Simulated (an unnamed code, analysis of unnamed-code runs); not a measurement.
# A hop of H in SrAl2S4 (Cccm), charge +1, part 4 of 4

Wanted: path and barrier of a jump of H in SrAl2S4 (Cccm) at charge +1. The case: H transfer from S to S, in a cell of 56 host atoms with 1 H put in.

unnamed code; plane-wave PAW DFT, PBEsol; nudged elastic band between two relaxed defect structures at fixed charge in a uniform background.

So far, barrier forward (eV): step 4 (nudged elastic band, charge +1) 0.222.

## (5) Single point at the start point, PBEsol, denser k-mesh

Three single points on a mesh of more k-points (start, top, end) test the sampling. The start is shown; top and end are run alike.

This step: plane-wave PAW DFT, PBEsol; single point of a defect supercell on a structure of the PBEsol path.

Input file qp1.start.mesh/input.yaml:

```yaml
crystal:
  lattice:
    - [0.0, 10.36681651, 10.41477529]
    - [5.9170856, 0.0, 10.41477529]
    - [5.9170856, 10.36681651, 0.0]
  atoms:
    - { symbol: Sr, position: [0.3703644, 0.87993745, 0.12632909] }
    - { symbol: Sr, position: [0.37319589, 0.8826177, 0.61782374] }
[... 1 atom line left out ...]
    - { symbol: Sr, position: [0.87950247, 0.37633436, 0.62111688] }
[... 7 atom lines left out ...]
    - { symbol: Al, position: [0.63377097, 0.38412143, 0.60629385] }
[... 1 atom line left out ...]
    - { symbol: Al, position: [0.38031406, 0.6442059, 0.87179163] }
[... 10 atom lines left out ...]
    - { symbol: S, position: [0.32213972, 0.68252502, 0.08702882] }
    - { symbol: S, position: [0.32249856, 0.67426153, 0.59337588] }
[... 1 atom line left out ...]
    - { symbol: S, position: [0.82786781, 0.1764654, 0.58691837] }
[... 1 atom line left out ...]
    - { symbol: S, position: [0.17220542, 0.83184177, 0.90538066] }
    - { symbol: S, position: [0.67368602, 0.32702128, 0.40957806] }
    - { symbol: S, position: [0.67078909, 0.32548374, 0.90821756] }
[... 15 atom lines left out ...]
    - { symbol: S, position: [0.58669235, 0.59001548, 0.6581081] }
[... 5 atom lines left out ...]
    - { symbol: S, position: [0.43016783, 0.42033077, 0.83633924] }
[... 2 atom lines left out ...]
    - { symbol: H, position: [0.50112577, 0.38679311, 0.89538842] }
total_charge: 1
basis:
  ecutwfc: 420
  xc_grid: 2
hamiltonian:
  xc: pbesol
kpoints:
  mp_grid: { grid: [2, 2, 2], shift: [0.5, 0.5, 0.5] }
scf:
  occupations: { method: fixed }
  max_iter: 60
output:
  forces: true
  eigenvalues: true
checkpoint:
  write: "../qp1.start.mesh.run"
  compress: false
  write_wavefunctions: false
  write_every: 100000
```

On the command line:

```bash
dft run input.yaml --threads 4 --pin off --max-ram 7536MiB --backend cpu --events-out ev --progress --plain --runs-dir out
```

Numbers of over 12 decimals in the logs are rounded to 6 here.

Log:

```text
[...]
Crystal: 57 atoms, lattice volume = 1277.713 Å³
Basis set: ecut = 420 eV, 24919 PW (Γ), exchange–correlation on 200×162×160 points (8 copies of the dense FFT grid, shifted against one another)
Bands: 217, of which v1, the nominal top of the filled ones, is band 160 counted from 1 (159 counted from 0)
Symmetry: 1 space group operations
[...]
k-points: 4 of 8 (time reversal used)
[...]
SCF iter   1: F=—  HF=-64750.550641 eV  |F-HF|=—  |Δ(HF+E_count)|=         —  Δρ=3.48e-3  dr2=3.08e-1  ethr=1.77e-3  ⟨swp⟩=6.0  Hψ=3355  notcnv=0  defer=215
[...]
SCF iter   9: F=-64750.463164 eV  HF=-64750.463164 eV  |F-HF|=9.99e-9  |Δ(HF+E_count)|=   2.59e-7  Δρ=6.16e-7  dr2=9.91e-9  ethr=3.13e-11  ⟨swp⟩=18.5  Hψ=4718  notcnv=0
SCF 1 converged in 9 iterations: F = -64750.463164 eV  dr2 = 9.91e-9
[...]
SCF converged after 9 iterations
Free energy (F): -64750.463164 eV
[...]
Internal energy: -64750.463164 eV  (E = F + TS)
E sigma→0 (E₀):  -64750.463164 eV
Fermi energy:    4.444399 eV
[...]
--- Forces (eV/Å), atoms counted from 1 ---
  atom   1  Sr    -0.00018686    -0.00131432     0.00053185
  atom   2  Sr     0.00154553    -0.00246778     0.00557122
  [... 9 atoms left out ...]
  atom  12  Al     0.01194907    -0.01397099    -0.01601365
  [... 1 atom left out ...]
  atom  14  Al     0.00736933     0.00704519     0.00681192
  [... 10 atoms left out ...]
  atom  25  S     -0.01938876     0.00401146     0.00828862
  atom  26  S     -0.00067047    -0.00255978     0.01380584
  [... 1 atom left out ...]
  atom  28  S      0.00927091     0.00250461     0.00416697
  [... 1 atom left out ...]
  atom  30  S      0.01895974     0.01065763    -0.00027576
  [... 1 atom left out ...]
  atom  32  S     -0.00610851    -0.00895553    -0.01168012
  [... 15 atoms left out ...]
  atom  48  S      0.00747092     0.00416494     0.00931634
  [... 5 atoms left out ...]
  atom  54  S     -0.03401265    -0.01962651    -0.01225979
  [... 2 atoms left out ...]
  atom  57  H      0.01469706     0.02269291     0.01288866
  max |Σ_I F_I| component: 1.07e-5 eV/Å
--- Band table (eV) ---
[...]
[... further k-points left out ...]
```

It took 39 s on 4 threads of Arm Neoverse V2, shared host; peak memory 4.7 GiB; 2.5 min of CPU time.

This step gave:

- free energy: -64750.4632 eV

## (6) Barrier from single points, PBEsol, denser k-mesh

Analysis of the runs above: barrier from PBEsol single points on the PBEsol path.

It gives:

| Item | Value |
| --- | --- |
| barrier forward | 0.2151 eV |
| barrier backward | 0.2153 eV |
| end less start | -1.90e-4 eV |

This gives 0.215 eV against the band's 0.222 eV (backward 0.215 against 0.222 eV), so the sampling was enough for this path.

## (7) Single point at the start point, HSE06

A whole band with exact exchange would cost too much, so three single points on the path found stand in. The start is shown; top and end are run alike.

This step: plane-wave PAW DFT, HSE06; single point of a defect supercell on a structure of the PBEsol path.

qp1.start.hse06/input.yaml, as its differences from qp1.start.mesh/input.yaml of step 5:

```diff
@@ -34,5 +34,5 @@
 hamiltonian:
-  xc: pbesol
+  xc: hse06
 kpoints:
-  mp_grid: { grid: [2, 2, 2], shift: [0.5, 0.5, 0.5] }
+  mp_grid: { grid: [1, 1, 1] }
 scf:
@@ -44,3 +44,3 @@
 checkpoint:
-  write: "../qp1.start.mesh.run"
+  write: "../qp1.start.hse06.run"
   compress: false
```

Log:

```text
[...]
exact exchange: scf.exx.singularity resolves to wigner_seitz, which cuts the screened interaction at the faces of the exchange supercell's Wigner-Seitz cell, so that each pair interacts once, at the shortest of its separations (the periodic images that this [...]
[...]
davidson cushion auto → on  (no smearing: the cushion is to keep the highest requested band from converging to the state above it; pin scf.eigensolver.cushion to override)
Crystal: 57 atoms, lattice volume = 1277.713 Å³
Basis set: ecut = 420 eV, 24919 PW (Γ), exchange–correlation on 200×162×160 points (8 copies of the dense FFT grid, shifted against one another)
Bands: 217, of which v1, the nominal top of the filled ones, is band 160 counted from 1 (159 counted from 0)
Symmetry: 1 space group operations
[...]
k-points: 1
[...]
SCF iter   1: F=—  HF=-65922.279089 eV  |F-HF|=—  |Δ(HF+E_count)|=         —  Δρ=1.90e-3  dr2=1.24e-1  ethr=1.77e-3  ⟨swp⟩=13.0  Hψ=1363  notcnv=0
[...]
Internal energy: -65971.663600 eV  (E = F + TS)
E sigma→0 (E₀):  -65971.663600 eV
Fermi energy:    3.886157 eV
[...]
--- Forces (eV/Å), atoms counted from 1 ---
  atom   1  Sr     0.00343809     0.00312246    -0.00137916
  atom   2  Sr     0.00129610    -0.00986310    -0.00043604
  [... 9 atoms left out ...]
  atom  12  Al    -0.03442180    -0.02305018     0.01334290
  [... 1 atom left out ...]
  atom  14  Al     0.04688375     0.00209437     0.02217919
  [... 10 atoms left out ...]
  atom  25  S     -0.09416765    -0.27973211     0.01606276
  atom  26  S     -0.08523357    -0.25448940     0.00160281
  [... 1 atom left out ...]
  atom  28  S     -0.05234784    -0.28545792     0.00306784
  [... 1 atom left out ...]
  atom  30  S      0.06767187     0.30561727     0.01634819
  [... 1 atom left out ...]
  atom  32  S      0.05539019     0.29651795     0.02580037
  [... 15 atoms left out ...]
  atom  48  S      0.01140298     0.01249135    -0.29178274
  [... 5 atoms left out ...]
  atom  54  S      0.02290344     0.40588313     0.31142597
  [... 2 atoms left out ...]
  atom  57  H     -0.02120411    -0.48322971    -0.18194421
  max |Σ_I F_I| component: 7.98e-5 eV/Å
--- Band table (eV) ---
[...]
[key lines of the parts left out:]
Free energy (F): -65971.663600 eV
```

It took 79 s on 4 threads; peak memory 2.4 GiB.

This step gave:

* free energy: -65971.6636 eV

## (8) Barrier from single points, HSE06

Analysis of the runs above: barrier from HSE06 single points on the PBEsol path.

It gives:

```yaml
barrier_forward: 0.2015 eV
barrier_backward: 0.2026 eV
end_less_start: -0.001054 eV
```

This gives 0.202 eV against the band's 0.222 eV.

## (9) Results

```yaml
barrier_forward: 0.22 eV (in doubt, see below)
barrier_backward: 0.22 eV
end_less_start: 0.00 eV
hop_length: 2.34 Å
band_iterations_as_the_log_counts_them: 15
barrier_from_single_points_pbesol_denser_k_mesh: 0.22 eV (in doubt, see below)
barrier_from_single_points_hse06: 0.20 eV (in doubt, see below)
```

In words: The top of the band lies 0.22 eV above the start and 0.22 eV above the end, which are alike in energy and neighbours. The path has 3 maxima, and only the highest was climbed; it lies 0.20 eV above the dip at image 2. For hydrogen, zero-point energy and tunnelling change the rate much, so no rate follows from this barrier alone. Across functionals on this path (PBEsol 0.222 and HSE06 0.202 eV) the forward values spread by 0.020 eV. No image-charge correction is applied; it largely cancels along a path if the charge stays localised alike.

[Logs are printed without paths, hosts, clocks, repeated set-up lines and the standing remarks that a program may print on its own settings, such as how far it seeks lower states.]

[Hosts, paths, dates, database ids (printed as entryN), source tags and the programs' standing remarks are cut or masked in the printed files.]
